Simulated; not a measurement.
# Lithium: pressure against volume, fitted and tested on a withheld row

System: Lithium, 1 Li in the cell, space group Im-3m. From the study “Grüneisen parameters and expansion of Li (Lithium, Im-3m)”.

Method: DFT PBE, scalar-relativistic, plane waves, PAW. Settings shared by all rows: cutoff 420 eV, 16×16×16 k-mesh, Methfessel-Paxton occupations, smearing width 0.15 eV.

Each row is one run; the cell is scaled evenly and the fractional positions agree within 0.0002.

Results; the value marked ? is withheld (times on 4 threads of Arm Neoverse V2, shared host):

```
volume (Å³/atom)  pressure (GPa)    time
          19.658           0.446  0.31 s
          19.962               ?  0.33 s
           20.57          -0.203  0.33 s
          20.874          -0.392  0.34 s
          21.279          -0.627  0.33 s
```

Choose a law, fit it, and give the withheld pressure (volume = 19.962 Å³/atom).

**Law.** The bulk modulus is B = −dP/d ln V, and it changes with volume, so the pressure is fitted as a parabola in u = ln(V/20.57). In symbols, P = c0 + c1 u + c2 u², with pressure in GPa.

**Fit.** Least squares on 4 rows gives c0 = -0.20257, c1 = -13.2811 and c2 = 22.4808.

```
volume (Å³/atom)          u  computed      fit  computed − fit
          19.658  -0.045349     0.446   0.4460          0.0000
           20.57          0    -0.203  -0.2026         -0.0004
          20.874   0.014671    -0.392  -0.3926          0.0006
          21.279   0.033887    -0.627  -0.6268         -0.0002
```

At V = 20.57, where u = 0, the slope gives B = −dP/d ln V = 13.3 GPa. The fit crosses zero pressure at u = -0.0149, V = 20.27 Å³/atom.

**Prediction.** At volume = 19.962 Å³/atom, u = -0.030003, so the law predicts 0.2161 GPa. The computed value is 0.215 GPa, 0.0011 below the prediction (0.5 % of it). The row lies between fitted rows, so this is an interpolation.

[Logs are printed without paths, hosts, clocks, repeated set-up lines and the standing remarks that a program may print on its own settings, such as how far it seeks lower states.]

[Hosts, paths, dates, database ids (printed as entryN), source tags and the programs' standing remarks are cut or masked in the printed files.]

[A step with changed settings may run another functional than the one named; its input shows which.]
